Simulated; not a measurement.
# Collinear magnetic orders of Mn2N

Aim: find out whether Mn2N carries moments, and which collinear order costs least.

Calculated with an electronic-structure code; PBEsol with U = 4 eV on Mn d; plane-wave spin-polarised DFT, collinear, PAW, self-consistent single point; PAW set soft_1.

## Step 1: The starting structure

Symmetry: P-3m1, No. 164, trigonal system. Conventional cell: a = 2.824 Å, b = 2.824 Å, c = 4.402 Å, α = 90.00°, β = 90.00°, γ = 120.00°. Nearest to Mn lie 3 N at 1.98 Å. N has 6 Mn at 1.98 Å nearest. Farther neighbours and most contacts between anions are not listed.

## Step 2: Order 1, typed as ferro ++

The first start has every moment pointing the same way.

The input, input.yaml:

```yaml
crystal:
  lattice:
    - [2.8242717409, 0.0, 0.0]
    - [-1.4121358704, 2.4458910748, 0.0]
    - [0.0, 0.0, 4.401665]
  atoms:
    - { symbol: Mn, position: [0.33333333, 0.66666667, 0.245161], spin: 4.5 }
    - { symbol: Mn, position: [0.66666667, 0.33333333, 0.754839], spin: 4.5 }
    - { symbol: "N", position: [0.0, 0.0, 0.5] }
magnetization:
  spin_polarized: true
kpoints:
  mp_grid: { grid: [12, 12, 6] }
hamiltonian:
  xc: pbesol
  hubbard:
    sites: [{ species: Mn, l: d, u_eff: 4.0 }]
    projectors: ortho-atomic
  pseudopotentials: { kind: paw, paw: { folder: soft_1 }, xc_functional: pbe }
scf:
  occupations: { method: fermi_dirac, width: 0.05 }
checkpoint:
  write: ground.run
  compress: false
  write_wavefunctions: false
  write_every: 100000
```

Command:

```console
$ dft run input.yaml --threads 4 --pin off --max-ram 8192MiB --backend cpu --events-out ev --progress --plain --runs-dir out
```

Numbers of over 12 decimals in the logs are rounded to 6 here.

The log of the run:

```text
Engine: dft, aarch64-unknown-linux-gnu
Pseudopotentials: kind: paw
Pseudopotential: Mn, paw, valence charge 15, recommended cutoff 420 eV (normal), soft_1/Mn.paw
Pseudopotential: N, paw, valence charge 5, recommended cutoff 420 eV (normal), soft_1/N.paw
Functional definition: PBEsol
  exchange = pbesol_x
  correlation = pbesol_c
Crystal: 3 atoms, lattice volume = 30.406 Å³
Basis set: ecut = 420 eV, 591 PW (Γ)
Bands: 27, of which v1, the nominal top of the filled ones, is band 18 counted from 1 (17 counted from 0)
Symmetry: 12 space group operations
Space group: P-3m1 (ITA 164), of the structure as read, at distance tolerance 3.1e-5 Å
Magnetic group: BNS 164.85 (UNI 1315), of the structure as read, at distance tolerance 3.1e-5 Å
k-points: 100 of 864
Non-local potential: Mn, projectors of the file, l = 0: 3, l = 1: 2, l = 2: 3, l = 3: 1
Non-local potential: N, projectors of the file, l = 0: 2, l = 1: 2, l = 2: 1
PAW form: soft (Blöchl's): semilocal exchange-correlation on the pseudo side does not see the compensation charge
PAW frozen core: Mn, regenerated for the run's functional, and the local potential with it (the file was generated under x = pbe(κ = 0.804, μ = 0.219515), c = pbe(β = 0.066725))
PAW frozen core: N, regenerated for the run's functional, and the local potential with it (the file was generated under x = pbe(κ = 0.804, μ = 0.219515), c = pbe(β = 0.066725))
PAW one-centre angular grid: Mn, 590 points (default); XC on 64 Gauss nodes
PAW one-centre angular grid: N, 110 points (default); XC on 64 Gauss nodes
Initial density: superposition of atomic densities (chi_scale 0.1, normalization cell, long waves kept (reshape's long-wave potential 0.08 eV rms))
Starting moments: Σ|m| = 9 μB on 2 of 3 sites
Initial wavefunctions: pseudopotential atomic-orbital guess
Functional: x = pbesol(κ = 0.804, μ = 0.123457), c = pbesol(β = 0.046)
iter 1 solved again at ethr=2.94e-3 eV; its pass at ethr=3.10e-3 eV (dr2=1.03e0 eV) is discarded
SCF iter   1: F=—  HF=-8109.958711 eV  |F-HF|=—  |Δ(HF+E_count)|=         —  Δρ=6.10e-2 (↑3.10e-2 ↓6.10e-2)  dr2=1.03e0  dr2_m=4.13e-1  M=7.931 μB ∫|m|=8.162 μB  β_m=0.30  ethr=2.94e-3  ⟨swp⟩=1.0  Hψ=26962  notcnv=0
preconditioner: auto → none  [metal: Δε(μ)=0.012 eV  Ē_g=12.152 eV  σ=0.050 eV  W_gap=0.06  n_scr=8 (ndim 8)  ℏωp=29.4 eV  f_vac=0.000  D(μ)=2.07/eV (n_scr^D=22)  sad-step TF]
SCF iter   2: F=—  HF=-8110.421348 eV  |F-HF|=—  |Δ(HF+E_count)|=   4.63e-1  Δρ=4.56e-2 (↑2.91e-2 ↓4.56e-2)  dr2=5.70e-1  dr2_m=3.20e-1  M=7.755 μB ∫|m|=8.038 μB  β_m=0.30  ethr=2.94e-3  ⟨swp⟩=2.1  Hψ=7489  notcnv=0
SCF iter   3: F=—  HF=-8110.611971 eV  |F-HF|=—  |Δ(HF+E_count)|=   1.91e-1  Δρ=2.66e-2 (↑2.40e-2 ↓2.66e-2)  dr2=8.65e-2  dr2_m=1.59e-1  M=7.853 μB ∫|m|=8.053 μB  β_m=0.30  ethr=1.63e-3  ⟨swp⟩=2.4  Hψ=9074  notcnv=0  defer=66
SCF iter   4: F=—  HF=-8110.747718 eV  |F-HF|=—  |Δ(HF+E_count)|=   1.36e-1  Δρ=2.53e-2 (↑2.26e-2 ↓2.53e-2)  dr2=3.48e-2  dr2_m=1.53e-1  M=7.616 μB ∫|m|=7.906 μB  β_m=0.30  ethr=2.47e-4  ⟨swp⟩=2.3  Hψ=8633  notcnv=0  defer=373
SCF iter   5: F=—  HF=-8110.834249 eV  |F-HF|=—  |Δ(HF+E_count)|=   8.65e-2  Δρ=1.98e-2 (↑1.98e-2 ↓1.90e-2)  dr2=3.94e-3  dr2_m=1.04e-1  M=7.548 μB ∫|m|=7.850 μB  β_m=0.30  ethr=9.93e-5  ⟨swp⟩=2.1  Hψ=7824  notcnv=0  defer=373
SCF iter   6: F=—  HF=-8110.887122 eV  |F-HF|=—  |Δ(HF+E_count)|=   5.29e-2  Δρ=1.53e-2 (↑1.53e-2 ↓1.53e-2)  dr2=7.30e-4  dr2_m=6.51e-2  M=7.498 μB ∫|m|=7.810 μB  β_m=0.30  ethr=1.13e-5  ⟨swp⟩=2.0  Hψ=9672  notcnv=0  defer=376
SCF iter   7: F=—  HF=-8110.919569 eV  |F-HF|=—  |Δ(HF+E_count)|=   3.24e-2  Δρ=1.43e-2 (↑1.43e-2 ↓1.35e-2)  dr2=1.72e-3  dr2_m=5.37e-2  M=7.407 μB ∫|m|=7.750 μB  β_m=0.30  ethr=2.09e-6  ⟨swp⟩=2.0  Hψ=9237  notcnv=0  defer=376
SCF iter   8: F=—  HF=-8110.940904 eV  |F-HF|=—  |Δ(HF+E_count)|=   2.13e-2  Δρ=1.14e-2 (↑1.14e-2 ↓1.13e-2)  dr2=2.88e-4  dr2_m=3.58e-2  M=7.362 μB ∫|m|=7.717 μB  β_m=0.30  ethr=2.09e-6  ⟨swp⟩=2.0  Hψ=8865  notcnv=0  defer=376
SCF iter   9: F=—  HF=-8110.954413 eV  |F-HF|=—  |Δ(HF+E_count)|=   1.35e-2  Δρ=9.50e-3 (↑9.50e-3 ↓9.48e-3)  dr2=6.38e-5  dr2_m=2.51e-2  M=7.322 μB ∫|m|=7.686 μB  β_m=0.30  ethr=8.22e-7  ⟨swp⟩=2.0  Hψ=8755  notcnv=0  defer=376
SCF iter  10: F=—  HF=-8110.963625 eV  |F-HF|=—  |Δ(HF+E_count)|=   9.21e-3  Δρ=8.34e-3 (↑8.34e-3 ↓8.14e-3)  dr2=8.34e-4  dr2_m=1.88e-2  M=7.281 μB ∫|m|=7.657 μB  β_m=0.30  ethr=1.82e-7  ⟨swp⟩=2.0  Hψ=8772  notcnv=0  defer=376
SCF iter  11: F=—  HF=-8110.969612 eV  |F-HF|=—  |Δ(HF+E_count)|=   5.99e-3  Δρ=6.67e-3 (↑6.52e-3 ↓6.67e-3)  dr2=1.05e-5  dr2_m=1.21e-2  M=7.260 μB ∫|m|=7.639 μB  β_m=0.30  ethr=1.82e-7  ⟨swp⟩=2.4  Hψ=9367  notcnv=0  defer=376
Mixer restart at iter 11: flushing history
spin-set hold released at iteration 11 (site moments contracting): the magnetisation degrees of freedom join the quasi-Newton model from the next iteration; the mixer history was flushed
SCF iter  12: F=—  HF=-8110.973722 eV  |F-HF|=—  |Δ(HF+E_count)|=   4.11e-3  Δρ=5.76e-3 (↑5.76e-3 ↓5.73e-3)  dr2=1.91e-4  dr2_m=9.17e-3  M=7.232 μB ∫|m|=7.618 μB  β_m=0.37  ethr=3.00e-8  ⟨swp⟩=2.1  Hψ=8984  notcnv=0  defer=376
SCF iter  13: F=—  HF=-8110.983467 eV  |F-HF|=—  |Δ(HF+E_count)|=   9.74e-3  Δρ=3.14e-3 (↑3.14e-3 ↓2.22e-3)  dr2=7.97e-3  dr2_m=9.19e-4  M=7.180 μB ∫|m|=7.567 μB  β_m=0.43  ethr=3.00e-8  ⟨swp⟩=4.5  Hψ=15002  notcnv=0  defer=376
SCF iter  14: F=—  HF=-8110.983711 eV  |F-HF|=—  |Δ(HF+E_count)|=   2.45e-4  Δρ=8.81e-4 (↑4.98e-4 ↓8.81e-4)  dr2=1.69e-4  dr2_m=1.03e-4  M=7.094 μB ∫|m|=7.508 μB  β_m=0.52  ethr=3.00e-8  ⟨swp⟩=3.5  Hψ=12603  notcnv=0  defer=376
SCF iter  15: F=—  HF=-8110.983882 eV  |F-HF|=—  |Δ(HF+E_count)|=   1.71e-4  Δρ=6.58e-4 (↑6.58e-4 ↓2.82e-4)  dr2=7.52e-5  dr2_m=4.64e-5  M=7.090 μB ∫|m|=7.502 μB  β_m=0.59  ethr=3.00e-8  ⟨swp⟩=2.3  Hψ=9111  notcnv=0  defer=376
SCF iter  16: F=—  HF=-8110.983937 eV  |F-HF|=—  |Δ(HF+E_count)|=   5.48e-5  Δρ=2.65e-4 (↑2.65e-4 ↓1.61e-4)  dr2=1.92e-5  dr2_m=8.30e-6  M=7.084 μB ∫|m|=7.495 μB  β_m=0.54  ethr=3.00e-8  ⟨swp⟩=2.4  Hψ=8759  notcnv=0  defer=377
SCF iter  17: F=—  HF=-8110.983938 eV  |F-HF|=—  |Δ(HF+E_count)|=   9.43e-7  Δρ=6.68e-5 (↑6.68e-5 ↓5.80e-5)  dr2=7.21e-7  dr2_m=9.23e-7  M=7.085 μB ∫|m|=7.495 μB  β_m=0.77  ethr=3.00e-8  ⟨swp⟩=2.0  Hψ=7568  notcnv=0  defer=377
SCF iter  18: F=-8110.983939 eV  HF=-8110.983939 eV  |F-HF|=4.71e-10  |Δ(HF+E_count)|=   8.35e-7  Δρ=1.42e-5 (↑1.10e-5 ↓1.42e-5)  dr2=4.37e-8  dr2_m=4.10e-8  M=7.085 μB ∫|m|=7.495 μB  ethr=2.86e-10  ⟨swp⟩=1.2  Hψ=14066  notcnv=0
SCF 1 converged in 18 iterations: F = -8110.983939 eV  dr2 = 4.37e-8
  greatest PAW one-centre occupation: 1.001 electrons in one spin orbital (limit 2), on the Mn atom at site 1 (counted from 0), in its partial waves of l = 1
SCF converged after 18 iterations
Magnetization: 7.0854 μB (21.0427 up, 13.9573 down)
Absolute magnetization: 7.4947 μB (∫|ρ↑−ρ↓|, with the PAW one-centre terms)
Spin contamination: 0.2588 ħ² per cell (⟨S²⟩ above its minimum at these occupations)
Per-site moments (μB) at R_I (Å): [(3.199482, 0.816404), (3.199482, 0.816404), (-0.165624, 0.816404)]
Free energy (F): -8110.983939 eV
Harris-Foulkes:  -8110.983939 eV  (|F-HF|=4.71e-10)
Internal energy: -8110.968860 eV  (E = F + TS)
E sigma→0 (E₀):  -8110.976399 eV
Entropy (-TS):   -0.015079 eV (-5.026 meV/atom)
Fermi energy:    17.198123 eV
--- Per-component energies (eV) ---
  E_band       = -396.967694
  E_kinetic    = 766.329854
  E_local      = -4177.700480  (includes V_loc(G=0)·N_el)
  E_nonlocal   = 963.529922
  E_hartree    = 1569.952730
  E_xc         = -276.006057
  E_vxc        = -353.774591  (∫ρ·V_xc dr)
  E_hubbard    = 4.178749  (on-site DFT+U / exact-exchange correction)
  E_vhub       = -13.975004  (the Hubbard potential's part of the band-sum identity)
  E_paw        = -2722.042795  (= ΣΔE_a)
  E_vpaw       = -721.278839  (= ΣTr[D̂ρ^β])
  E_aug_tail   = 0.001097  (compensation charges beyond the density's cutoff)
  E_ewald      = -4239.579278
  E_core_change = 0.367400  (= ΣΔE_core)
  E_smearing   = -0.015079  (= −TS)
  E_closure    = -0.000000  (closes the sum)
  Σ components = -8110.983939   (vs F -8110.983939, Δ=0.00e0)
Occupation matrices written to <dir>
```

The job ended after 5.4 s (4 threads of Arm Neoverse V1, shared host; peak memory 0.44 GiB).

Site moment by atom:

```
atom  site moment (μB)
 Mn1              3.20
 Mn2              3.20
  N3             -0.17
```

The run ends ferromagnetic, with moments up to 3.20 μB.

## Step 3: Start 2: antiferro +−

Opposed moments come next; the k mesh has the same density, so that energies compare.

To compare like with like, the orbital state of the lowest run so far is carried over.

The input, input.yaml:

```yaml
crystal:
  lattice:
    - [2.8242717409, 0.0, 0.0]
    - [-1.4121358704, 2.4458910748, 0.0]
    - [0.0, 0.0, 4.401665]
  atoms:
    - { symbol: Mn, position: [0.33333333, 0.66666667, 0.245161], spin: 4.5 }
    - { symbol: Mn, position: [0.66666667, 0.33333333, 0.754839], spin: -4.5 }
    - { symbol: "N", position: [0.0, 0.0, 0.5] }
magnetization:
  spin_polarized: true
kpoints:
  mp_grid: { grid: [12, 12, 6] }
hamiltonian:
  xc: pbesol
  hubbard:
    occupation_matrices:
      a0_more:
        matrix:
          - [0.9839, 0.0, 0.0, 0.0, 0.0]
          - [0.0, 0.8977, 0.0, 0.0, 0.0665]
          - [0.0, 0.0, 0.8977, 0.0665, 0.0]
          - [0.0, 0.0, 0.0665, 0.9335, 0.0]
          - [0.0, 0.0665, 0.0, 0.0, 0.9335]
      a0_less:
        matrix:
          - [0.1616, 0.0, 0.0, 0.0, 0.0]
          - [0.0, 0.1958, 0.0, 0.0, -0.0743]
          - [0.0, 0.0, 0.1958, -0.0743, 0.0]
          - [0.0, 0.0, -0.0743, 0.1919, 0.0]
          - [0.0, -0.0743, 0.0, 0.0, 0.1919]
      a1_more:
        matrix:
          - [0.9839, 0.0, 0.0, 0.0, 0.0]
          - [0.0, 0.8977, 0.0, 0.0, 0.0665]
          - [0.0, 0.0, 0.8977, 0.0665, 0.0]
          - [0.0, 0.0, 0.0665, 0.9335, 0.0]
          - [0.0, 0.0665, 0.0, 0.0, 0.9335]
      a1_less:
        matrix:
          - [0.1616, 0.0, 0.0, 0.0, 0.0]
          - [0.0, 0.1958, 0.0, 0.0, -0.0743]
          - [0.0, 0.0, 0.1958, -0.0743, 0.0]
          - [0.0, 0.0, -0.0743, 0.1919, 0.0]
          - [0.0, -0.0743, 0.0, 0.0, 0.1919]
    sites:
      - { site: 0, l: d, u_eff: 4.0, starting_ns: [{ spin: up, occupation_matrix: a0_more }, { spin: down, occupation_matrix: a0_less }] }
      - { site: 1, l: d, u_eff: 4.0, starting_ns: [{ spin: up, occupation_matrix: a1_less }, { spin: down, occupation_matrix: a1_more }] }
    projectors: ortho-atomic
  pseudopotentials: { kind: paw, paw: { folder: soft_1 }, xc_functional: pbe }
scf:
  occupations: { method: fermi_dirac, width: 0.05 }
  lower_state_search: "off"
checkpoint:
  write: ground.run
  compress: false
  write_wavefunctions: false
  write_every: 100000
output:
  write_density: true
  write_potential: true
  elf: true
  volumetric_format: npy
```

The log of the run:

```text
[...]
Crystal: 3 atoms, lattice volume = 30.406 Å³
Basis set: ecut = 420 eV, 591 PW (Γ)
Bands: 27, of which v1, the nominal top of the filled ones, is band 18 counted from 1 (17 counted from 0)
Symmetry: 6 space group operations
[...]
k-points: 100 of 864 (time reversal used)
[...]
Starting moments: Σ|m| = 9 μB on 2 of 3 sites
Starting magnetic order: antiferromagnet; an inversion exchanges its spin sublattices: spin-degenerate at every k-point
[...]
SCF iter  15: F=-8111.399120 eV  HF=-8111.399120 eV  |F-HF|=8.80e-9  |Δ(HF+E_count)|=   4.51e-7  Δρ=4.22e-6 (↑3.80e-6 ↓4.22e-6)  dr2=1.18e-9  dr2_m=3.92e-9  M=0.000 μB ∫|m|=7.923 μB  ethr=2.86e-10  ⟨swp⟩=2.1  Hψ=17416  notcnv=0
SCF 1 converged in 15 iterations: F = -8111.399120 eV  dr2 = 1.18e-9
[...]
SCF converged after 15 iterations
Magnetization: 0.0000 μB (17.5000 up, 17.5000 down)
Absolute magnetization: 7.9202 μB (∫|ρ↑−ρ↓|, with the PAW one-centre terms)
[...]
Per-site moments (μB) at R_I (Å): [(3.324466, 0.816404), (-3.324465, 0.816404), (3.9082800680829403e-7, 0.816404)]
Free energy (F): -8111.399120 eV
[...]
Internal energy: -8111.376833 eV  (E = F + TS)
E sigma→0 (E₀):  -8111.387976 eV
Entropy (-TS):   -0.022287 eV (-7.429 meV/atom)
Fermi energy:    17.388056 eV
[...]
--- Specified on-site occupations, and those of the state reported ---
  electrons in the specified blocks: 11.1666 specified, 11.0849 found
  site 1 (l=d) ↑: largest change of an orbital's occupation 0.0679; electrons 0.9370 specified, 0.8155 found; spectral distance 0.0917
  site 0 (l=d) ↓: largest change of an orbital's occupation 0.0679; electrons 0.9370 specified, 0.8155 found; spectral distance 0.0917
[...]
--- Band table (eV; the first three rows and the last of 200) ---
  k-point 0 ↑: bands = [... 14 lower, 13.0240, 14.2263, 15.7866, 15.7866, 19.9506, 20.1200, 20.1200, 21.5721, ... 5 higher]
  k-point 1 ↑: bands = [... 14 lower, 12.9961, 14.8214, 15.9025, 15.9025, 19.9866, 20.1507, 20.1507, 21.4329, ... 5 higher]
  k-point 2 ↑: bands = [... 14 lower, 12.9431, 15.7768, 16.1452, 16.1452, 20.0086, 20.2062, 20.2062, 21.1502, ... 5 higher]
  k-point 99 ↓: bands = [... 14 lower, 13.5105, 15.5582, 16.2266, 17.0049, 19.3942, 20.3268, 21.1809, 21.7001, ... 5 higher]
Occupation matrices written to <dir>
```

It took 9.5 s on 4 threads; peak memory 0.47 GiB.

Site moment by atom:

```
atom  site moment (μB)
 Mn1              3.32
 Mn2             -3.32
  N3              0.00
```

The run ends antiferromagnetic, with moments up to 3.32 μB, 138 meV an atom below the first run in free energy.

Spin density in the ac plane at fractional y = 0.000, with atoms of N within 0.2 Å of it.

Ten even steps from '_' (-0.34 e/Å³) to '@' (0.34 e/Å³):
```
==============================
============--------==========
========------::::------======
========--::::....::::--======
========--::..____..::--======
++++====--::..____..::--====++
++++++====--..____..--====++++
++++++++==--::::::::--==++++++
****++++++==--------==++++++**
##****++++============++++****
****++++++============++++++**
----======++++++++++++======--
::----====++++++++++++====----
----======++********++======--
========++**########**++======
======++++**%%@@@@%%**++++====
====++++**##%%@@@@%%##**++++==
++++++++**##%%@@@@%%##**++++++
++++++++**####%%%%####**++++++
++++++++******####******++++++
++++++++++++********++++++++++
++++++++++++++++++++++++++++++
======++++====++==++++====++++
```
Columns run along a (2.8 Å), rows up along c (4.4 Å). Atoms in or near the plane, at fractional coordinates: N at (0.00, 0.50).

Valence density in the ac plane at fractional y = 0.000, with atoms of N within 0.2 Å of it. It is the smooth field of the valence electrons, not physical close to the nuclei.

Values in e/Å³, 21 rows by 15 columns, each cell a mean:
```
0.1 0.1 0.1 0.2 0.2 0.2 0.3 0.3 0.3 0.3 0.2 0.2 0.2 0.1 0.1
0.1 0.1 0.1 0.2 0.2 0.3 0.3 0.4 0.4 0.3 0.3 0.2 0.2 0.1 0.1
0.2 0.2 0.2 0.2 0.2 0.3 0.4 0.5 0.5 0.4 0.3 0.2 0.2 0.2 0.2
0.2 0.2 0.2 0.2 0.3 0.4 0.6 0.7 0.7 0.6 0.4 0.3 0.2 0.2 0.2
0.3 0.3 0.3 0.3 0.3 0.5 0.7 0.9 0.9 0.7 0.5 0.3 0.3 0.3 0.3
0.5 0.5 0.4 0.4 0.4 0.5 0.6 0.8 0.8 0.6 0.5 0.4 0.4 0.4 0.5
1.0 0.9 0.8 0.6 0.5 0.5 0.5 0.5 0.5 0.5 0.4 0.5 0.6 0.8 0.9
2.0 1.9 1.4 0.9 0.6 0.5 0.4 0.4 0.4 0.4 0.5 0.6 0.9 1.4 1.9
3.1 3.0 2.3 1.4 0.8 0.5 0.3 0.3 0.3 0.3 0.5 0.8 1.4 2.3 3.0
3.3 3.5 3.1 1.8 1.0 0.5 0.3 0.3 0.3 0.3 0.5 1.0 1.8 3.1 3.5
3.3 3.5 3.1 1.8 1.0 0.5 0.3 0.3 0.3 0.3 0.5 1.0 1.8 3.1 3.5
3.2 3.1 2.4 1.4 0.8 0.5 0.3 0.3 0.3 0.3 0.5 0.8 1.4 2.4 3.1
2.1 1.9 1.5 1.0 0.6 0.5 0.4 0.4 0.4 0.4 0.5 0.6 1.0 1.5 1.9
1.0 1.0 0.8 0.6 0.5 0.4 0.5 0.5 0.5 0.5 0.4 0.5 0.6 0.8 1.0
0.5 0.5 0.5 0.4 0.4 0.5 0.6 0.7 0.7 0.6 0.5 0.4 0.4 0.5 0.5
0.3 0.3 0.3 0.3 0.3 0.5 0.7 0.9 0.9 0.7 0.5 0.3 0.3 0.3 0.3
0.2 0.2 0.2 0.2 0.3 0.4 0.6 0.7 0.7 0.6 0.4 0.3 0.2 0.2 0.2
0.2 0.2 0.2 0.2 0.2 0.3 0.4 0.5 0.5 0.4 0.3 0.2 0.2 0.2 0.2
0.1 0.1 0.1 0.2 0.2 0.3 0.3 0.4 0.4 0.3 0.3 0.2 0.2 0.1 0.1
0.1 0.1 0.1 0.2 0.2 0.2 0.3 0.3 0.3 0.3 0.2 0.2 0.2 0.1 0.1
0.1 0.1 0.1 0.2 0.2 0.2 0.2 0.3 0.3 0.2 0.2 0.2 0.2 0.1 0.1
```
Columns run along a (2.8 Å), rows up along c (4.4 Å). Atoms in or near the plane, at fractional coordinates: N at (0.00, 0.50).

ELF in the ac plane at fractional y = 0.000, with atoms of N within 0.2 Å of it. It is the smooth field of the valence electrons, not physical close to the nuclei.

Ten even steps from '0' (0.04) to '9' (0.80):
```
222333333333322
222222222222222
111111222211111
221111222211112
322111222211122
553211222211235
876421122112467
999731111113799
889963100136998
358985211259985
027996311369972
027996311369972
358995211258985
889963100136998
999731111113799
876421122112467
553211222211235
322111222211122
221111222211112
111111222211111
222222222222222
222333333333322
223344444444332
```
Columns run along a (2.8 Å), rows up along c (4.4 Å). Atoms in or near the plane, at fractional coordinates: N at (0.00, 0.50).

(Part 1 of 3 ends here.)

[Logs and program files are shortened in this print: banners, set-up blocks, solver, clock and traceback lines can be left out without a mark of their own.]

[Logs are printed without paths, hosts, clocks, repeated set-up lines and the standing remarks that a program may print on its own settings, such as how far it seeks lower states.]

[Hosts, paths, dates, database ids (printed as entryN), source tags and the programs' standing remarks are cut or masked in the printed files.]

[Where a cell is said to come from a database of computed structures, the database is the Materials Project.]
